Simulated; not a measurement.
# Grüneisen parameters and expansion of NbC (Niobocarbide, Fm-3m)

Wanted: mode Grüneisen parameters of NbC (Niobocarbide) and a free-energy fit over volumes.

Calculated with an electronic-structure code; DFT PBEsol, scalar-relativistic, plane waves, PAW; PAW set soft_1.

## 1. The structure

The structure is cubic, space group Fm-3m (No. 225). The conventional cell has a = 4.469 Å, b = 4.469 Å, c = 4.469 Å, α = 90.00°, β = 90.00°, γ = 90.00°. Nearest to Nb lie 6 C at 2.23 Å. Nearest to C lie 6 Nb at 2.23 Å. Farther neighbours are not listed.

Structure file:

```cif
data_structure
_symmetry_space_group_name_H-M 'Fm-3m'
_symmetry_Int_Tables_number 225
_cell_length_a 4.4691
_cell_length_b 4.4691
_cell_length_c 4.4691
_cell_angle_alpha 90.000
_cell_angle_beta 90.000
_cell_angle_gamma 90.000
_cell_volume 89.26
loop_
_atom_site_label
_atom_site_type_symbol
_atom_site_symmetry_multiplicity
_atom_site_Wyckoff_symbol
_atom_site_fract_x
_atom_site_fract_y
_atom_site_fract_z
_atom_site_occupancy
Nb1 Nb 4 a 0.00000 0.00000 0.00000 1
C1 C 4 b 0.50000 0.00000 0.00000 1
```

## 2. Probe on a coarse mesh

Before spending time, one coarse run tells the gap and the pressure of the starting cell.

The input, input.yaml:

```yaml
crystal:
  lattice:
    - [0.0, 2.23455, 2.23455]
    - [2.23455, 0.0, 2.23455]
    - [2.23455, 2.23455, 0.0]
  atoms:
    - { symbol: Nb, position: [0.0, 0.0, 0.0] }
    - { symbol: C, position: [0.5, 0.5, 0.5] }
kpoints:
  mp_grid: { grid: [8, 8, 8] }
hamiltonian:
  xc: pbesol
  pseudopotentials: { kind: paw, paw: { folder: soft_1 }, xc_functional: pbe }
scf:
  occupations: { method: gaussian, width: 0.1 }
  lower_state_search: "off"
output:
  forces: true
  stress: true
  eigenvalues: true
```

Launch:

```sh
$ dft run input.yaml --threads 8 --pin off --max-ram 16384MiB --backend cpu --events-out ev --progress --plain --runs-dir out
```

Numbers of over 12 decimals in the logs are rounded to 6 here.

What it wrote:

```text
Engine: dft, aarch64-unknown-linux-gnu
Pseudopotentials: kind: paw
Pseudopotential: Nb, paw, valence charge 13, recommended cutoff 420 eV (normal), soft_1/Nb.paw
Pseudopotential: C, paw, valence charge 4, recommended cutoff 420 eV (normal), soft_1/C.paw
Functional definition: PBEsol
  exchange = pbesol_x
  correlation = pbesol_c
Crystal: 2 atoms, lattice volume = 22.315 Å³
Basis set: ecut = 420 eV, 411 PW (Γ), exchange–correlation on 48×48×48 points (8 copies of the dense FFT grid, shifted against one another)
Bands: 13, of which v1, the nominal top of the filled ones, is band 9 counted from 1 (8 counted from 0)
Symmetry: 48 space group operations
Space group: Fm-3m (ITA 225), of the structure as read, at distance tolerance 2.8e-5 Å
k-points: 29 of 512
Non-local potential: Nb, projectors of the file, l = 0: 3, l = 1: 2, l = 2: 2, l = 3: 1
Non-local potential: C, projectors of the file, l = 0: 2, l = 1: 2, l = 2: 1
PAW form: soft (Blöchl's): semilocal exchange-correlation on the pseudo side does not see the compensation charge
PAW frozen core: Nb, regenerated for the run's functional, and the local potential with it (the file was generated under x = pbe(κ = 0.804, μ = 0.219515), c = pbe(β = 0.066725))
PAW frozen core: C, regenerated for the run's functional, and the local potential with it (the file was generated under x = pbe(κ = 0.804, μ = 0.219515), c = pbe(β = 0.066725))
PAW one-centre angular grid: Nb, 590 points (default); XC on 64 Gauss nodes
PAW one-centre angular grid: C, 110 points (default); XC on 64 Gauss nodes
Initial density: superposition of atomic densities (chi_scale 0.1, normalization cell, long waves kept (reshape's long-wave potential 0.00 eV rms))
Initial wavefunctions: pseudopotential atomic-orbital guess
Functional: x = pbesol(κ = 0.804, μ = 0.123457), c = pbesol(β = 0.046)
SCF iter   1: F=—  HF=-4745.536352 eV  |F-HF|=—  |Δ(HF+E_count)|=         —  Δρ=1.58e-1  dr2=8.22e0  ethr=3.10e-3  ⟨swp⟩=5.0  Hψ=1831  notcnv=0
preconditioner: auto → none  [metal: Δε(μ)=0.050 eV  Ē_g=10.651 eV  σ=0.100 eV  W_gap=0.27  n_scr=8 (ndim 8)  ℏωp=23.6 eV  f_vac=0.000  D(μ)=1.76/eV (n_scr^D=14)  sad-step TF]
SCF iter   2: F=—  HF=-4744.486406 eV  |F-HF|=—  |Δ(HF+E_count)|=    1.05e0  Δρ=1.13e-1  dr2=4.22e0  ethr=3.10e-3  ⟨swp⟩=2.1  Hψ=737  notcnv=0  defer=11
SCF iter   3: F=—  HF=-4743.440891 eV  |F-HF|=—  |Δ(HF+E_count)|=    1.05e0  Δρ=2.19e-2  dr2=1.51e-1  ethr=3.10e-3  ⟨swp⟩=2.6  Hψ=715  notcnv=0  defer=11
SCF iter   4: F=—  HF=-4743.408174 eV  |F-HF|=—  |Δ(HF+E_count)|=   3.27e-2  Δρ=1.15e-3  dr2=7.25e-5  ethr=8.86e-4  ⟨swp⟩=5.1  Hψ=3284  notcnv=0  defer=14
automatic band count: the SCF goes on with 17 bands, as 13 were too few: the levels above may hold too much charge
SCF iter   5: F=—  HF=-4743.407994 eV  |F-HF|=—  |Δ(HF+E_count)|=   1.80e-4  Δρ=2.34e-4  dr2=6.02e-6  ethr=4.26e-7  ⟨swp⟩=2.3  Hψ=983  notcnv=0  defer=14
SCF iter   6: F=—  HF=-4743.407997 eV  |F-HF|=—  |Δ(HF+E_count)|=   3.01e-6  Δρ=4.10e-5  dr2=4.92e-7  ethr=3.54e-8  ⟨swp⟩=2.6  Hψ=628  notcnv=0  defer=14
SCF iter   7: F=-4743.407997 eV  HF=-4743.407997 eV  |F-HF|=1.21e-8  |Δ(HF+E_count)|=   1.32e-7  Δρ=7.35e-6  dr2=1.49e-8  ethr=5.88e-10  ⟨swp⟩=7.3  Hψ=2171  notcnv=0
SCF 1 converged in 7 iterations: F = -4743.407997 eV  dr2 = 1.49e-8
  greatest PAW one-centre occupation: 0.998 electrons in one spin orbital (limit 2), on the Nb atom at site 0 (counted from 0), in its partial waves of l = 0
SCF converged after 7 iterations
Free energy (F): -4743.407997 eV
Harris-Foulkes:  -4743.407997 eV  (|F-HF|=1.21e-8)
Internal energy: -4743.403741 eV  (E = F + TS)
E sigma→0 (E₀):  -4743.405869 eV
Entropy (-TS):   -0.004256 eV (-2.128 meV/atom)
Fermi energy:    18.834750 eV
--- Per-component energies (eV) ---
  E_band       = -33.773703
  E_kinetic    = 459.853767
  E_local      = -649.113285  (includes V_loc(G=0)·N_el)
  E_nonlocal   = 117.278619
  E_hartree    = 211.548190
  E_xc         = -212.817931
  E_vxc        = -259.849546  (∫ρ·V_xc dr)
  E_paw        = -3121.313302  (= ΣΔE_a)
  E_vpaw       = -125.036837  (= ΣTr[D̂ρ^β])
  E_aug_tail   = 0.000049  (compensation charges beyond the density's cutoff)
  E_ewald      = -1549.049658
  E_core_change = 0.209810  (= ΣΔE_core)
  E_smearing   = -0.004256  (= −TS)
  E_closure    = 0.000000  (closes the sum)
  Σ components = -4743.407997   (vs F -4743.407997, Δ=0.00e0)
--- Forces (eV/Å), atoms counted from 1 ---
  atom   1  Nb    -0.00000000     0.00000000    -0.00000000
  atom   2  C      0.00000000     0.00000000     0.00000000
  max |Σ_I F_I| component: 2.30e-30 eV/Å
--- Stress (GPa, compression-positive) ---
       -4.007964       0.000000       0.000000
       -0.000000      -4.007964       0.000000
       -0.000000      -0.000000      -4.007964
  P = ⅓ Tr σ = -4.0080 GPa (-40.080 kbar)
--- Band table (eV; the first three rows and the last of 29) ---
  k-point 0: bands = [... 5 lower, 17.3648, 17.3648, 17.3648, 18.4985, 18.4985, 18.4985, 19.0465, 19.0465, ... 4 higher]
  k-point 1: bands = [... 5 lower, 16.0256, 16.4253, 16.4253, 17.9636, 17.9636, 19.1278, 21.2977, 21.2977, ... 4 higher]
  k-point 2: bands = [... 5 lower, 14.0196, 14.8764, 14.8764, 18.9157, 18.9157, 19.8568, 24.0299, 24.0299, ... 4 higher]
  k-point 28: bands = [... 5 lower, 14.0552, 14.3017, 14.3017, 20.2405, 20.2405, 21.9581, 23.8995, 24.1381, ... 4 higher]
```

Elapsed: 1.1 s, on 8 threads of Arm Neoverse N1, shared host; peak memory 0.28 GiB.

This step gave:

- pressure: -4.008 GPa
- volume per atom: 11.16 Å³/atom
- gap on the k-mesh: 0 eV

The start is under -4.0 GPa at this level and looks like a metal on this mesh.

## 3. Relaxation

Phonons are second derivatives about a minimum, so cell and atoms are relaxed first, inside the symmetry of the start.

Changes to input.yaml since step 2:

```diff
@@ -9,3 +9,3 @@
 kpoints:
-  mp_grid: { grid: [8, 8, 8] }
+  mp_grid: { grid: [16, 16, 16] }
 hamiltonian:
@@ -20 +20,6 @@
   eigenvalues: true
+relax:
+  adjacent_minimum: "off"
+  f_tol: 0.005
+  max_steps: 80
+  cell: { stress_tol: 0.05 }
```

What it wrote:

```text
[...]
Crystal: 2 atoms, lattice volume = 22.315 Å³
Basis set: ecut = 420 eV, 411 PW (Γ), exchange–correlation on 48×48×48 points (8 copies of the dense FFT grid, shifted against one another)
Bands: 13, of which v1, the nominal top of the filled ones, is band 9 counted from 1 (8 counted from 0)
Symmetry: 48 space group operations
[...]
k-points: 145 of 4096
[...]
SCF iter   1: F=—  HF=-4745.556440 eV  |F-HF|=—  |Δ(HF+E_count)|=         —  Δρ=1.59e-1  dr2=8.34e0  ethr=3.10e-3  ⟨swp⟩=5.0  Hψ=9147  notcnv=0
[...]
SCF iter   7: F=-4743.414818 eV  HF=-4743.414818 eV  |F-HF|=1.59e-9  |Δ(HF+E_count)|=   1.98e-8  Δρ=2.67e-6  dr2=2.02e-9  ethr=8.55e-11  ⟨swp⟩=2.0  Hψ=5622  notcnv=0
SCF 1 converged in 7 iterations: F = -4743.414818 eV  dr2 = 2.02e-9
[...]
relax step   1: F+E_penalty+E_count = -4743.41481757 eV  Δ(F+E_penalty+E_count) = +0.000e0 eV  max|allowed force component| = 6.344e-30 eV/Å  Δτ_max = 0.0000 Å  P = -4.033 GPa  Ω = 22.315 Å³  (7 SCF iters, dr2 threshold 1.00e-7 eV, accepted)
Crystal: 2 atoms, lattice volume = 21.881 Å³
[...]
iter 1 solved again at ethr=3.89e-5 eV; its pass at ethr=3.10e-3 eV (dr2=6.61e-3 eV) is discarded
[...]
SCF iter   6: F=-4743.417829 eV  HF=-4743.417829 eV  |F-HF|=1.43e-10  |Δ(HF+E_count)|=  6.66e-10  Δρ=7.80e-7  dr2=1.68e-10  ethr=1.99e-11  ⟨swp⟩=1.8  Hψ=5132  notcnv=0
SCF 2 converged in 6 iterations: F = -4743.417829 eV  dr2 = 1.68e-10
relax step   2: F+E_penalty+E_count = -4743.41782855 eV  Δ(F+E_penalty+E_count) = -3.011e-3 eV  max|allowed force component| = 2.169e-30 eV/Å  Δτ_max = 0.0000 Å  P = +2.199 GPa  Ω = 21.881 Å³  energy of the carried Pulay correction = +3.844e-4 eV  (6 SCF iters, dr2 threshold 2.00e-7 eV, accepted)
Crystal: 2 atoms, lattice volume = 22.032 Å³
[...]
SCF iter   6: F=-4743.418705 eV  HF=-4743.418705 eV  |F-HF|=1.82e-11  |Δ(HF+E_count)|=  9.19e-11  Δρ=2.71e-7  dr2=2.06e-11  ethr=2.01e-12  ⟨swp⟩=1.0  Hψ=4884  notcnv=0
SCF 3 converged in 6 iterations: F = -4743.418705 eV  dr2 = 2.06e-11
relax step   3: F+E_penalty+E_count = -4743.41870474 eV  Δ(F+E_penalty+E_count) = -8.762e-4 eV  max|allowed force component| = 1.397e-30 eV/Å  Δτ_max = 0.0000 Å  P = -0.044 GPa  Ω = 22.032 Å³  energy of the carried Pulay correction = +2.496e-4 eV  (6 SCF iters, dr2 threshold 2.00e-7 eV, accepted)
[...]
relax step   4: F+E_penalty+E_count = -4743.41846501 eV  Δ(F+E_penalty+E_count) = +2.397e-4 eV  max|allowed force component| = 1.874e-30 eV/Å  Δτ_max = 0.0000 Å  P = -0.059 GPa  Ω = 22.032 Å³  stress off target by 5.93e-2 GPa  SCF on the basis re-selected at this cell (its energy is not comparable with the rows above)  (8 SCF iters)
[...]
relax step   5: F+E_penalty+E_count = -4743.41846938 eV  Δ(F+E_penalty+E_count) = -4.370e-6 eV  max|allowed force component| = 2.130e-29 eV/Å  Δτ_max = 0.0000 Å  P = -0.001 GPa  Ω = 22.028 Å³  energy of the carried Pulay correction = +3.617e-6 eV  (7 SCF iters, dr2 threshold 8.78e-9 eV, accepted)
[...]
SCF iter   1: F=—  HF=-4743.418462 eV  |F-HF|=—  |Δ(HF+E_count)|=         —  Δρ=1.50e-6  dr2=1.88e-10  ethr=2.61e-8  ⟨swp⟩=3.2  Hψ=15094  notcnv=0
eigensolver tolerance schedule: the retry pair's looser diagonalisation over-reported the residual by 23669.65 of it (diagonalisation noise at 0.25 of the residual, at the tolerance the schedule requests for it); recorded, not acted on — ethr = c·dr2/N_el stays at c = 1.0e-1
[...]
SCF iter   2: F=—  HF=-4743.418460 eV  |F-HF|=—  |Δ(HF+E_count)|=   2.18e-6  Δρ=7.20e-7  dr2=3.44e-11  ethr=1.10e-12  ⟨swp⟩=2.9  Hψ=3849  notcnv=0
[...]
SCF iter   7: F=-4743.418460 eV  HF=-4743.418460 eV  |F-HF|=0.00e0  |Δ(HF+E_count)|=  2.73e-12  Δρ=9.69e-10  dr2=2.60e-16  ethr=1.00e-12  ⟨swp⟩=1.9  Hψ=4747  notcnv=0
SCF 6 converged in 7 iterations: F = -4743.418460 eV  dr2 = 2.60e-16
relax step   6: F+E_penalty+E_count = -4743.41845952 eV  Δ(F+E_penalty+E_count) = +9.856e-6 eV  max|allowed force component| = 1.867e-29 eV/Å  Δτ_max = 0.0000 Å  P = -0.001 GPa  Ω = 22.028 Å³  stress off target by 7.86e-4 GPa  SCF on the basis re-selected at this cell (its energy is not comparable with the rows above)  (7 SCF iters)
[...]
SCF converged after 7 iterations
Free energy (F): -4743.418460 eV
[...]
Internal energy: -4743.414888 eV  (E = F + TS)
E sigma→0 (E₀):  -4743.416674 eV
Entropy (-TS):   -0.003572 eV (-1.786 meV/atom)
Fermi energy:    18.948956 eV
[...]
--- Stress (GPa, compression-positive) ---
       -0.000786      -0.000000      -0.000000
        0.000000      -0.000786      -0.000000
       -0.000000       0.000000      -0.000786
  P = ⅓ Tr σ = -0.0008 GPa (-0.008 kbar)
--- Band table (eV; the first three rows and the last of 145) ---
  k-point 0: bands = [... 5 lower, 17.6153, 17.6153, 17.6153, 18.7608, 18.7608, 18.7608, 19.3318, 19.3318]
  k-point 1: bands = [... 5 lower, 17.1538, 17.4543, 17.4543, 18.1571, 18.1571, 19.0257, 20.2970, 20.2970]
  k-point 2: bands = [... 5 lower, 16.2632, 16.6659, 16.6659, 18.2244, 18.2244, 19.4035, 21.6083, 21.6083]
  k-point 144: bands = [... 5 lower, 14.2751, 14.5423, 14.5423, 20.5386, 20.5386, 22.3022, 24.2738, 24.5410]
--- Relaxed structure (4 steps of the walk, 4 accepted, 2 SCFs on fresh bases) ---
  F+E_penalty+E_count = -4743.41845952 eV   max|allowed force component| = 1.867e-29 eV/Å   (the final SCF, on the basis selected at the relaxed cell)
  cell:  # Å, volume = 22.0283 Å³
    - [0, 2.224933, 2.224933]
    - [2.224933, 0, 2.224933]
    - [2.224933, 2.224933, 0]
  atoms:
    - { symbol: Nb, position: [0, 0, 0] }
    - { symbol: C, position: [0.500000, 0.500000, 0.500000] }
```

The job ended after 4.9 s (8 threads; peak memory 0.36 GiB).

The steps of the relaxation:

```
step  energy less that of the first step (eV)  largest force component (eV/Å)  pressure (GPa)  volume (Å³)
   1                                   0.0000                          0.0000           -4.03        22.32
   2                                  -0.0030                          0.0000            2.20        21.88
   3                                  -0.0039                          0.0000           -0.04        22.03
  4*                                  -0.0036                          0.0000           -0.06        22.03
   5                                  -0.0037                          0.0000            0.00        22.03
  6*                                  -0.0036                          0.0000            0.00        22.03
```

Relaxation steps marked * repeat the geometry before them on a plane-wave basis chosen anew for their cell, so energy and pressure can jump there.

Forces are held to the 48 operations that the run works with; a distortion that breaks them can't arise in this run.

```
conventional cell, symmetrised  before  after  change
                         a (Å)   4.469  4.450  -0.4 %
                         b (Å)   4.469  4.450  -0.4 %
                         c (Å)   4.469  4.450  -0.4 %
              volume (Å³/atom)   11.16  11.01  -1.3 %
```

The relaxed structure:

```
Nb C
1.0
     0.00000    2.22493    2.22493
     2.22493    0.00000    2.22493
     2.22493    2.22493    0.00000
Nb C
1 1
Cartesian
  0.0000 0.0000 0.0000
  2.2249 2.2249 2.2249
```

This step gave:

* pressure: -7.86e-4 GPa
* volume per atom: 11.01 Å³/atom

The relaxation ends with a pressure of 0.00 GPa.

(Part 1 of 4 ends here.)

[Logs are printed without paths, hosts, clocks, repeated set-up lines and the standing remarks that a program may print on its own settings, such as how far it seeks lower states.]

[Hosts, paths, dates, database ids (printed as entryN), source tags and the programs' standing remarks are cut or masked in the printed files.]

[A step with changed settings may run another functional than the one named; its input shows which.]

[Of the runs on displaced cells, only some may be shown.]
